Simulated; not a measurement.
# V_Ca in CaI2 (P-3m1), charge 0, part 3 of 3

Aim: the structure, spin and electronic states of V_Ca in CaI2 (P-3m1) with charge 0. The model is a cell of 54 host atoms with 1 Ca taken out.

Plane-wave PAW DFT, PBEsol and PBEsol with spin-orbit coupling; relaxation and single points of a defect supercell.

So far. Step 4 (Single point on the relaxed structure): Under PBEsol at one point at (¼, ¼, ¼), the highest filled state is spin up, spread over 6 of 53 atoms, and the lowest empty one, 0.37 eV above it, is spin down, spread over 6 of 53 atoms.

## Step 5: Single point on the relaxed structure, PBEsol with spin-orbit coupling

Level of this step: plane-wave PAW DFT, PBEsol with spin-orbit coupling; single point of a supercell; PAW set soft_1.

Spin–orbit coupling can split band edges and defect states; the structure is kept. This run also reports how far each state near the gap is spread.

The input, q0_M2.soc/input.yaml:

```yaml
crystal:
  lattice:
    - [13.27952915, 8.0e-08, 0.0]
    - [-6.63976465, 11.50040955, 0.0]
    - [0.0, 0.0, 14.28858434]
  atoms:
    - { symbol: Ca, position: [-1.4e-05, 0.000138, -0.000153] }
    - { symbol: I, position: [0.112364, 0.22222, 0.1233] }
    - { symbol: I, position: [0.225498, 0.10835, 0.37267] }
    - { symbol: Ca, position: [0.011633, 0.012353, 0.500229] }
    - { symbol: I, position: [0.108118, 0.226376, 0.627744] }
    - { symbol: I, position: [0.221937, 0.112777, 0.876449] }
    - { symbol: Ca, position: [0.001073, 0.333667, 0.001445] }
    - { symbol: I, position: [0.11286, 0.556934, 0.123559] }
    - { symbol: I, position: [0.216248, 0.435398, 0.372027] }
    - { symbol: Ca, position: [-0.002312, 0.336845, 0.499342] }
    - { symbol: I, position: [0.128055, 0.558351, 0.620702], spin: 0.01, spin_axis: [0, 0, 1] }
    - { symbol: I, position: [0.222902, 0.445013, 0.87681] }
    - { symbol: Ca, position: [0.000608, 0.666863, 7.7e-05] }
    - { symbol: I, position: [0.111787, 0.88962, 0.122715] }
    - { symbol: I, position: [0.204983, 0.77643, 0.379942], spin: 0.01, spin_axis: [0, 0, 1] }
    - { symbol: Ca, position: [-0.005177, 0.665654, 0.52017] }
    - { symbol: I, position: [0.117034, 0.899274, 0.628456] }
    - { symbol: I, position: [0.221754, 0.777966, 0.875573] }
    - { symbol: Ca, position: [0.333418, 0.001143, -0.002318] }
    - { symbol: I, position: [0.445139, 0.222867, 0.122717] }
    - { symbol: I, position: [0.557411, 0.128617, 0.379918], spin: 0.011, spin_axis: [0, 0, 1] }
    - { symbol: Ca, position: [0.335725, -0.002097, 0.501477] }
    - { symbol: I, position: [0.434691, 0.216701, 0.628351] }
    - { symbol: I, position: [0.556639, 0.112728, 0.875627] }
    - { symbol: Ca, position: [0.334506, 0.334644, -5.5e-05] }
    - { symbol: I, position: [0.444989, 0.556966, 0.1226] }
    - { symbol: I, position: [0.560584, 0.470995, 0.408688], spin: 0.454, spin_axis: [0, 0, 1] }
    - { symbol: Ca, position: [0.32208, 0.322504, 0.500184] }
    - { symbol: I, position: [0.472908, 0.56216, 0.589331], spin: 0.453, spin_axis: [0, 0, 1] }
    - { symbol: I, position: [0.55642, 0.445207, 0.876967] }
    - { symbol: Ca, position: [0.333956, 0.667978, -0.00109] }
    - { symbol: I, position: [0.443789, 0.890647, 0.120346] }
    - { symbol: I, position: [0.545995, 0.788958, 0.354001], spin: 0.014, spin_axis: [0, 0, 1] }
    - { symbol: Ca, position: [0.33816, 0.669115, 0.480522] }
    - { symbol: I, position: [0.451138, 0.882748, 0.614744], spin: 0.017, spin_axis: [0, 0, 1] }
    - { symbol: I, position: [0.556653, 0.778172, 0.87512] }
    - { symbol: Ca, position: [0.666656, 0.000655, -0.000847] }
    - { symbol: I, position: [0.777765, 0.221954, 0.123535] }
    - { symbol: I, position: [0.898628, 0.118062, 0.372216] }
    - { symbol: Ca, position: [0.665212, -0.003705, 0.481028] }
    - { symbol: I, position: [0.776135, 0.206309, 0.620903], spin: 0.011, spin_axis: [0, 0, 1] }
    - { symbol: I, position: [0.889501, 0.111756, 0.87682] }
    - { symbol: Ca, position: [0.667799, 0.334079, -0.000111] }
    - { symbol: I, position: [0.778066, 0.556446, 0.124165] }
    - { symbol: I, position: [0.882167, 0.452028, 0.385959], spin: 0.017, spin_axis: [0, 0, 1] }
    - { symbol: Ca, position: [0.668301, 0.338622, 0.519884] }
    - { symbol: I, position: [0.787539, 0.545616, 0.647059], spin: 0.014, spin_axis: [0, 0, 1] }
    - { symbol: I, position: [0.890881, 0.443933, 0.878855] }
    - { symbol: Ca, position: [0.66726, 0.667359, -0.000187] }
    - { symbol: I, position: [0.777752, 0.889589, 0.122667] }
    - { symbol: I, position: [0.859906, 0.772668, 0.411638], spin: 0.452, spin_axis: [0, 0, 1] }
    - { symbol: I, position: [0.773258, 0.864406, 0.592391], spin: 0.455, spin_axis: [0, 0, 1] }
    - { symbol: I, position: [0.88943, 0.778101, 0.877025] }
  host:
    repeats: [3, 3, 2]
    atoms:
      - { symbol: Ca, position: [0.0, 0.0, 0.0] }
      - { symbol: I, position: [0.333333, 0.666667, 0.24712] }
      - { symbol: I, position: [0.666667, 0.333333, 0.75288] }
basis:
  ecutwfc: 420
  xc_grid: 2
hamiltonian:
  xc: pbesol
  pseudopotentials: { kind: paw_fr, paw: { folder: soft_1 }, xc_functional: pbe }
kpoints:
  mp_grid: { grid: [1, 1, 1], shift: [0.25, 0.25, 0.25] }
magnetization:
  noncollinear: true
  spin_orbit: true
scf:
  occupations: { method: fermi_dirac, width: 0.01 }
  max_iter: 100
output:
  forces: true
  charged_corrections:
    epsilon: [3.92, 3.92, 3.49]
    static_epsilon: [6.75, 6.75, 4.08]
    defect_position: [0.666667, 0.666667, 0.5]
  eigenvalues: true
  eigenstates: { localisation: true }
  populations: true
  write_density: true
  write_potential: true
  volumetric_format: npy
checkpoint:
  write: "../q0_M2.soc.run"
  compress: false
  write_wavefunctions: false
  write_every: 100000
```

The run is started by

```sh
dft run input.yaml --threads 6 --pin off --max-ram 65945MiB --backend cuda --events-out ev --progress --plain --runs-dir out
```

Numbers of over 12 decimals in the logs are rounded to 6 here.

What it wrote:

```text
[...]
the 1×1×1 k-point mesh is summed at [0.25, 0.25, 0.25], [0.75, 0.75, 0.75]: the typed shift and that of its reverses -k, which spinors need beside moments or a U
[...]
GPU FFT provider: cuFFT
GPU libraries: cuBLAS 13.8.2, cuFFT 12.4.0, cuSOLVER 12.3.4
Crystal: 53 atoms, lattice volume = 2182.153 Å³
Basis set: ecut = 420 eV, 42707 PW (Γ), exchange–correlation on 180×180×192 points (8 copies of the dense FFT grid, shifted against one another)
Bands: 940, of which v1, the nominal top of the filled ones, is band 782 counted from 1 (781 counted from 0)
Symmetry: 1 space group operations
[...]
k-points: 2
Projection manifold: j_resolved (fully-relativistic pseudo-atomic orbitals)
[...]
Starting moments: Σ|m| = 1.918 μB on 12 of 53 sites
[...]
GPU buffer pool allocated for 777600 grid points (all kernels)
[...]
[... 5 atoms left out ...]
  atom  40  Ca     0.01278582     0.01704271     0.04109864
  [... 5 atoms left out ...]
  atom  46  Ca    -0.01332577    -0.02080375    -0.04952623
  atom  47  I     -0.04796893     0.03110375     0.01775032
  [... 3 atoms left out ...]
  atom  51  I      0.11737708    -0.07236028    -0.15147647
  atom  52  I     -0.11987581     0.05887467     0.14491067
  [... 1 atom left out ...]
  max |Σ_I F_I| component: 1.16e-7 eV/Å
--- Band table (eV) ---
[...]
--- Löwdin populations: 53 sites ---
  site symbol       q [e]
     0     Ca      8.4826
     1      I     17.5953
  [... 13 atoms left out ...]
    15     Ca      8.4778
  [... 10 atoms left out ...]
    26      I     17.3080
  [... 1 atom left out ...]
    28      I     17.3075
  [... 3 atoms left out ...]
    32      I     17.6012
    33     Ca      8.4778
  [... 5 atoms left out ...]
    39     Ca      8.4779
  [... 5 atoms left out ...]
    45     Ca      8.4779
    46      I     17.6014
  [... 3 atoms left out ...]
    50      I     17.3071
    51      I     17.3074
  [... 1 atom left out ...]
  spilling = 0.007199 (of n_electrons = 782.000000)
[key lines of the parts left out:]
SCF converged after 23 iterations
Magnetization: |M| = 1.6453 μB,  M = (-0.9070, +0.5529, +1.2565) μB
Free energy (F): -298248.203778 eV
Fermi energy:    4.370291 eV
```

Elapsed: 51 s, on 1 × NVIDIA H100 80GB HBM3 with 6 threads of AMD EPYC 7R13 (Zen 3), shared host; peak memory 13 GiB.

Under PBEsol with spin-orbit coupling at one point at (¼, ¼, ¼) the largest force component on this structure is 0.15 eV/Å, so it isn't at rest in these settings.

Under PBEsol with spin-orbit coupling at one point at (¼, ¼, ¼), the highest filled state is spread over 12 of 53 atoms, and the lowest empty one, 0.33 eV above it, is spread over 6 of 53 atoms.

Valence density in the ab plane at fractional z = 0.500, through the centre, with atoms of Ca within 0.45 Å of it. It is the smooth field of the valence electrons, not physical close to the nuclei.

Ten steps, logarithmic in the rise over the least value, from '0' (0.0 e/Å³) to '9' (6.4 e/Å³), each cell a mean:
```
8741111113799852111113689862111111478
4211111113566421111112566421222212345
1111111111221111121111111122333222211
1011111111111111111100001123332222221
1000111111111111111000000122222333221
2221111111111232110000000011123333211
7753111111146774200000000001122322235
9862111111489974111110000000111111378
8631111113688752122211000000000012589
4211111112455322233221100000000012455
1111111111111112333222111000000011221
1111111111001122332223221100001111111
1111111111111112222333221100011112111
2332111111111222122332212232111121111
8863111111246653112221246775311111136
9963111113689973111111479985211111479
8631111125899851111012588852111112589
4211111125776311111012455311111112456
1111111112221111111111111111111111111
1111111111111111111111111111111111111
1111111111111111111111111111111111111
3443111111111232111111111222111111111
8875211111146775211111135764210111136
9974111112589985111111479985211111269
```
Columns run along a (13.3 Å), rows up along b (13.3 Å). Atoms in or near the plane, at fractional coordinates: Ca at (0.01, 0.01), Ca at (0.00, 0.34), Ca at (0.99, 0.67), Ca at (0.34, 0.00), Ca at (0.32, 0.32), Ca at (0.34, 0.67), Ca at (0.67, 0.00), Ca at (0.67, 0.34).

## Step 6: Outcome

```
charge                                                                                              : 0
energy over the lowest state of this charge, uncorrected                                            : 0.06 eV
energy gained in the first finished relaxation of this state as set up                              : 0.42 eV, from the randomly displaced start
largest displacement from the ideal sites (PBEsol)                                                  : 0.62 Å
atoms nearest to the centre (PBEsol)                                                                : I 2.56, I 2.57, I 2.60, I 2.63, I 3.49, I 3.49 Å
highest filled state at the first k-point (PBEsol, one point at (¼, ¼, ¼))                          : spin up, spread over 6 of 53 atoms
lowest empty state at the first k-point (PBEsol, one point at (¼, ¼, ¼))                            : 0.37 eV above it, spin down, spread over 6 of 53 atoms
largest moment in an atom's sphere (PBEsol, one point at (¼, ¼, ¼))                                 : 0.33 μB on I52, 2.6 Å from the centre; 3 others come within a tenth of that
largest contact hyperfine coupling (PBEsol, one point at (¼, ¼, ¼))                                 : 61 MHz (127I, I51)
highest filled state at the first k-point (PBEsol with spin-orbit coupling, one point at (¼, ¼, ¼)) : spread over 12 of 53 atoms
lowest empty state at the first k-point (PBEsol with spin-orbit coupling, one point at (¼, ¼, ¼))   : 0.33 eV above it, spread over 6 of 53 atoms
```

**Reading.** At charge 0 the cell relaxes by 0.42 eV from its start (a figure that depends in part on that start) in its first finished relaxation; after the last one (PBEsol) atoms stand up to 0.62 Å from the ideal sites; at the first k-point (PBEsol, one point at (¼, ¼, ¼)) the highest filled state is spread over 6 of 53 atoms and the lowest empty one lies 0.37 eV above it. place-levels (PBEsol with spin-orbit coupling) holds charge 0 at 0 μB (lowest) and 2 μB (0.06 eV over the lowest), and puts (0/−1) at 0.30 eV above the valence top, with a gap of 3.20 eV. Another run of this charge, with another spin or start, lies 0.06 eV lower under PBEsol with spin-orbit coupling at one point at (¼, ¼, ¼), a margin that sampling or further relaxation can turn. The energy fell by 0.419 eV from the randomly displaced start; against the sites as typed, I51 ends farthest off, by 0.62 Å, once the mean shift is taken out. Fixed occupations did not converge here, and a width of 0.01 eV did. Limits (PBEsol results): one k-point off the zone centre stands for the whole zone; PBEsol makes the gap too small and tends to spread out bound carriers; spin–orbit coupling, which can matter with heavy atoms, is left out.

[Logs are printed without paths, hosts, clocks, repeated set-up lines and the standing remarks that a program may print on its own settings, such as how far it seeks lower states.]

[Hosts, paths, dates, database ids (printed as entryN), source tags and the programs' standing remarks are cut or masked in the printed files.]

[A defect's name tells the site on which it was built; relaxed atoms can leave that site.]

[For some hosts the program warned that the k-mesh of the response run may be too coarse for force constants and the static dielectric constant; such warnings are not shown here.]
